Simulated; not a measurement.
**Charge state −1 of V_Ga in GaP (F-43m)**

How does the lattice of GaP (F-43m) respond to V_Ga at charge −1, and which states lie at the filling edge? The model is a cell of 54 host atoms with 1 Ga taken out.

Method: plane-wave PAW DFT, r2SCAN and HSE06; relaxation and single points of a defect supercell at fixed charge in a uniform background.

This is a report of a sequence of runs, with most program output left out.

## Step 1: Set-up

The cell holds 53 atoms: 26 Ga and 27 P. Its edges and angles: a = 11.565 Å, b = 11.565 Å, c = 11.565 Å, α = 60.0°, β = 60.0°, γ = 60.0°. It derives from GaP (space group F-43m). Nearest the centre at fractional (0.667, 0.333, 0.667): P28 at 2.36 Å, P24 at 2.36 Å, P40 at 2.36 Å, P22 at 2.36 Å, Ga41 at 3.85 Å, Ga37 at 3.85 Å, Ga43 at 3.85 Å, Ga5 at 3.85 Å. The cell carries charge −1.

Coordinates:

```xyz
53
Lattice="0.0000 8.1774 8.1774 8.1774 0.0000 8.1774 8.1774 8.1774 0.0000" Properties=species:S:1:pos:R:3 pbc="T T T"
Ga    0.0000    0.0000    0.0000
P     4.0887    4.0887    4.0887
Ga    2.7258    2.7258    0.0000
P     6.8145    6.8145    4.0887
Ga    5.4517    5.4517    0.0000
P     9.5404    9.5404    4.0887
Ga    2.7258    0.0000    2.7258
P     6.8145    4.0887    6.8145
Ga    5.4516    2.7258    2.7258
P     9.5403    6.8145    6.8145
Ga    8.1774    5.4517    2.7258
P    12.2662    9.5404    6.8145
Ga    5.4517    0.0000    5.4517
P     9.5404    4.0887    9.5404
Ga    8.1774    2.7258    5.4517
P    12.2662    6.8145    9.5404
Ga   10.9033    5.4517    5.4517
P    14.9920    9.5404    9.5404
Ga    0.0000    2.7258    2.7258
P     4.0887    6.8145    6.8145
Ga    2.7258    5.4516    2.7258
P     6.8145    9.5403    6.8145
Ga    5.4517    8.1774    2.7258
P     9.5404   12.2662    6.8145
Ga    2.7258    2.7258    5.4516
P     6.8145    6.8145    9.5403
Ga    5.4516    5.4516    5.4516
P     9.5403    9.5403    9.5403
Ga    8.1774    8.1774    5.4516
P    12.2662   12.2662    9.5403
Ga    5.4517    2.7258    8.1774
P     9.5404    6.8145   12.2662
Ga    8.1774    5.4516    8.1774
P    12.2662    9.5403   12.2662
Ga   10.9033    8.1774    8.1774
P    14.9920   12.2662   12.2662
Ga    0.0000    5.4517    5.4517
P     4.0887    9.5404    9.5404
Ga    2.7258    8.1774    5.4517
P     6.8145   12.2662    9.5404
Ga    5.4517   10.9033    5.4517
P     9.5404   14.9920    9.5404
Ga    2.7258    5.4517    8.1774
P     6.8145    9.5404   12.2662
Ga    5.4516    8.1774    8.1774
P     9.5403   12.2662   12.2662
P    12.2662   14.9920   12.2662
Ga    5.4517    5.4517   10.9033
P     9.5404    9.5404   14.9920
Ga    8.1774    8.1774   10.9033
P    12.2662   12.2662   14.9920
Ga   10.9033   10.9033   10.9033
P    14.9920   14.9920   14.9920
```

Known beforehand: the electronic dielectric constant, 10.68, and the static one, 12.72, computed on the host (DFPT, PBEsol).

The cell's shortest repeat is 11.6 Å.

## Step 2: Geometry, r2SCAN

Random displacements of about 0.05 Å break the site symmetry at the start, so that the relaxation can reach a distorted minimum if there is one. Forces are taken on a 2×2×2 shifted mesh. The cell holds 1 electron more than the neutral one, with a uniform background that keeps it neutral on the whole.

A first try with fixed occupations did not converge (137 cycles in all, 14 s). This run has a Fermi–Dirac width of 0.01 eV.

File qm1.relax_smeared/input.yaml:

```yaml
crystal:
  lattice:
    - [0.0, 2.7258125, 2.7258125]
    - [2.7258125, 0.0, 2.7258125]
    - [2.7258125, 2.7258125, 0.0]
  atoms:
    - { symbol: Ga, position: [0.0, 0.0, 0.0] }
    - { symbol: P, position: [0.75, 0.75, 0.75] }
  supercell: [3, 3, 3]
  defects: [{ vacancy: 46 }]
total_charge: -1
basis:
  ecutwfc: 500
  xc_grid: 2
hamiltonian:
  xc: r2scan
  pseudopotentials: { kind: paw, paw: { folder: soft_1 } }
kpoints:
  mp_grid: { grid: [2, 2, 2], shift: [0.5, 0.5, 0.5] }
scf:
  occupations: { method: fermi_dirac, width: 0.01 }
  max_iter: 60
output:
  forces: true
  charged_corrections:
    epsilon: 10.68
    static_epsilon: 12.72
    defect_position: [0.666667, 0.333333, 0.666667]
relax:
  f_tol: 0.02
  max_steps: 60
  random_displacement: { amplitude: 0.05, seed: 2686 }
checkpoint:
  write: "../qm1.relax_smeared.run"
  compress: false
  write_wavefunctions: true
  write_every: 100000
```

On the command line:

```sh
$ dft run input.yaml --threads 32 --pin off --max-ram 84787MiB --backend cuda --events-out ev --progress --plain --runs-dir out --max-vram 78GiB
```

Elapsed: 13 s, on 1 × NVIDIA GB200 with 32 threads of Arm Neoverse V2, shared host; peak memory 2.9 GiB.

Step by step:

| step | energy less that of the first step (eV) | largest force component (eV/Å) |
| --- | --- | --- |
| 1 | 0.0000 | 1.1404 |
| 2 | -0.8899 | 0.3368 |
| 3 | -1.0072 | 0.1211 |
| 4 | -1.0192 | 0.0594 |
| 5 | -1.0227 | 0.0290 |
| 6 | -1.0234 | 0.0163 |

The atoms that moved most (Å, from the sites as typed, ahead of the random displacement, the mean shift of all atoms taken out):

| atom | dx | dy | dz | length |
| --- | --- | --- | --- | --- |
| P22 | 0.135 | 0.143 | 0.128 | 0.235 |
| Ga45 | 0.059 | 0.064 | -0.083 | 0.120 |
| Ga29 | -0.085 | 0.062 | 0.054 | 0.118 |
| Ga41 | 0.056 | -0.087 | 0.052 | 0.116 |
| P28 | -0.052 | 0.088 | -0.044 | 0.111 |
| P40 | 0.078 | -0.062 | -0.044 | 0.109 |
| P24 | -0.053 | -0.062 | 0.069 | 0.107 |
| Ga5 | 0.039 | -0.056 | 0.015 | 0.070 |

The largest force component ends at 0.0163 eV/Å, within the tolerance of 0.02 eV/Å. The energy fell by 1.02 eV, counted from the randomly displaced start.

The atoms nearest to the centre after the run:

| atom | distance (Å) |
| --- | --- |
| P22 | 2.121 |
| P24 | 2.246 |
| P40 | 2.257 |
| P28 | 2.266 |
| Ga29 | 3.769 |
| Ga41 | 3.769 |
| Ga45 | 3.770 |
| Ga5 | 3.782 |
| Ga37 | 3.782 |
| Ga35 | 3.794 |
| Ga25 | 3.796 |
| Ga50 | 3.807 |
| Ga9 | 3.808 |
| Ga43 | 3.809 |
| Ga11 | 3.823 |
| Ga52 | 3.836 |

## Step 3: Single point

This run also reports how far each state near the gap is spread.

File qm1.semi/input.yaml:

```yaml
crystal:
  checkpoint: "../qm1.relax_smeared.run"
  host: checkpoint
total_charge: -1
basis:
  ecutwfc: 500
  xc_grid: 2
hamiltonian:
  xc: r2scan
  pseudopotentials: { kind: paw, paw: { folder: soft_1 } }
kpoints:
  mp_grid: { grid: [2, 2, 2], shift: [0.5, 0.5, 0.5] }
scf:
  occupations: { method: fermi_dirac, width: 0.01 }
  max_iter: 60
output:
  forces: true
  charged_corrections:
    epsilon: 10.68
    static_epsilon: 12.72
    defect_position: [0.666667, 0.333333, 0.666667]
  eigenvalues: true
  eigenstates: { localisation: true }
checkpoint:
  read: "../qm1.relax_smeared.run"
  write: "../qm1.semi.run"
  compress: false
  write_wavefunctions: false
  write_every: 100000
```

The job ended after 2.6 s (1 × NVIDIA GB200 with 32 threads; peak memory 2 GiB; 27 s of CPU time).

From eigenstates.tsv, first k-point; energies on the run's zero. The participation number counts the atoms that a state is spread over, of 53; bands count from 0.

| spin | band | energy (eV) | occupation | participation | largest share on | share |
| --- | --- | --- | --- | --- | --- | --- |
| both | 230 | 5.704 | 2.00 | 39.2 | P10 | 0.04 |
| both | 231 | 5.900 | 2.00 | 34.4 | P22 | 0.07 |
| both | 232 | 5.902 | 2.00 | 34.5 | P22 | 0.07 |
| both | 233 | 6.275 | 2.00 | 29.6 | P24 | 0.09 |
| both | 234 | 6.278 | 2.00 | 29.6 | P28 | 0.09 |
| both | 235 | 6.473 | 2.00 | 5.4 | P22 | 0.40 |
| both | 236 | 6.852 | 0.00 | 10.0 | P24 | 0.25 |
| both | 237 | 6.858 | 0.00 | 9.9 | P28 | 0.25 |
| both | 238 | 8.734 | 0.00 | 47.8 | Ga21 | 0.03 |
| both | 239 | 8.802 | 0.00 | 51.6 | Ga15 | 0.03 |
| both | 240 | 8.807 | 0.00 | 51.5 | Ga1 | 0.03 |

## Step 4: Levels and charges at this geometry, HSE06

Exact exchange opens the gap and lessens the self-interaction that spreads bound carriers; this run is a single point, since a relaxation would cost many times more. This run also reports how far each state near the gap is spread.

qm1.hybm/input.yaml, as its differences from qm1.semi/input.yaml of step 3:

```diff
@@ -5,6 +5,6 @@
 basis:
-  ecutwfc: 500
+  ecutwfc: 420
   xc_grid: 2
 hamiltonian:
-  xc: r2scan
+  xc: hse06
   pseudopotentials: { kind: paw, paw: { folder: soft_1 } }
@@ -24,4 +24,3 @@
 checkpoint:
-  read: "../qm1.relax_smeared.run"
-  write: "../qm1.semi.run"
+  write: "../qm1.hybm.run"
   compress: false
```

Run time: 22 s. Hardware: 1 × NVIDIA GB200 with 32 threads; peak memory 3.8 GiB; 1.7 min of CPU time.

Under HSE06 at a 2×2×2 shifted mesh the largest force component on this structure is 0.08 eV/Å.

From the caveats of place-levels on the HSE06 run of this state at a 2×2×2 shifted mesh, each cut to its opening words:

- charge −1: how wide its charge is, is not read beside other atoms or cores, and a band state would take no correction
- charge −1: its alignment with the host at atomic sites is doubtful: the mean over the far sites moves by -0.0675 eV from their farther parts to their nearer, more than [...]
- charge −1: flagged: filled band counts differ across k points

## Step 5: Outcome

| Quantity | Value |
| --- | --- |
| charge | −1 |
| total moment | none, the run has no spin polarisation |
| energy over the lowest state of this charge, uncorrected | 0.27 eV |
| energy gained in the first finished relaxation of this state as set up | 1.02 eV, from the randomly displaced start |
| largest displacement from the ideal sites (r2SCAN) | 0.23 Å |
| atoms nearest to the centre (r2SCAN) | P 2.12, P 2.25, P 2.26, P 2.27, Ga 3.77, Ga 3.77, Ga 3.77, Ga 3.78, Ga 3.78, Ga 3.79, Ga 3.80, Ga 3.81, Ga 3.81, Ga 3.81 Å |
| correction by place-levels, image charge and alignment (HSE06) | 0.46 eV |
| states at the filling edge (r2SCAN, 2×2×2 shifted mesh) | filled in part |
| states at the filling edge (HSE06, 2×2×2 shifted mesh) | filled in part |

At charge −1 the cell relaxes by 1.02 eV from its start (a figure that depends in part on that start) in its first finished relaxation; after the last one (r2SCAN) atoms stand up to 0.23 Å from the ideal sites. place-levels (HSE06) holds charge −1 at 2 μB (lowest) and 0 μB (0.30 eV over the lowest), and puts (0/−1) at 0.32 eV and (−1/−2) at 0.89 eV above the valence top, with a gap of 2.29 eV. Another run of this charge, with another spin or start, lies 0.27 eV lower under HSE06 at a 2×2×2 shifted mesh, so this is not the ground state. The energy fell by 1.023 eV from the randomly displaced start; against the sites as typed, P22 ends farthest off, by 0.23 Å, once the mean shift is taken out. Under r2SCAN at a 2×2×2 shifted mesh, some levels at the filling edge are filled in part, under a smearing of 0.01 eV. Under HSE06 at a 2×2×2 shifted mesh, some levels at the filling edge are filled in part, under a smearing of 0.01 eV. Fixed occupations did not converge here, and a width of 0.01 eV did. Keep in mind (r2SCAN results): r2SCAN makes the gap too small and tends to spread out bound carriers.

[Logs are printed without paths, hosts, clocks, repeated set-up lines and the standing remarks that a program may print on its own settings, such as how far it seeks lower states.]

[Hosts, paths, dates, database ids (printed as entryN), source tags and the programs' standing remarks are cut or masked in the printed files.]

[A defect's name tells the site on which it was built; relaxed atoms can leave that site.]

[For some hosts the program warned that the k-mesh of the response run may be too coarse for force constants and the static dielectric constant; such warnings are not shown here.]
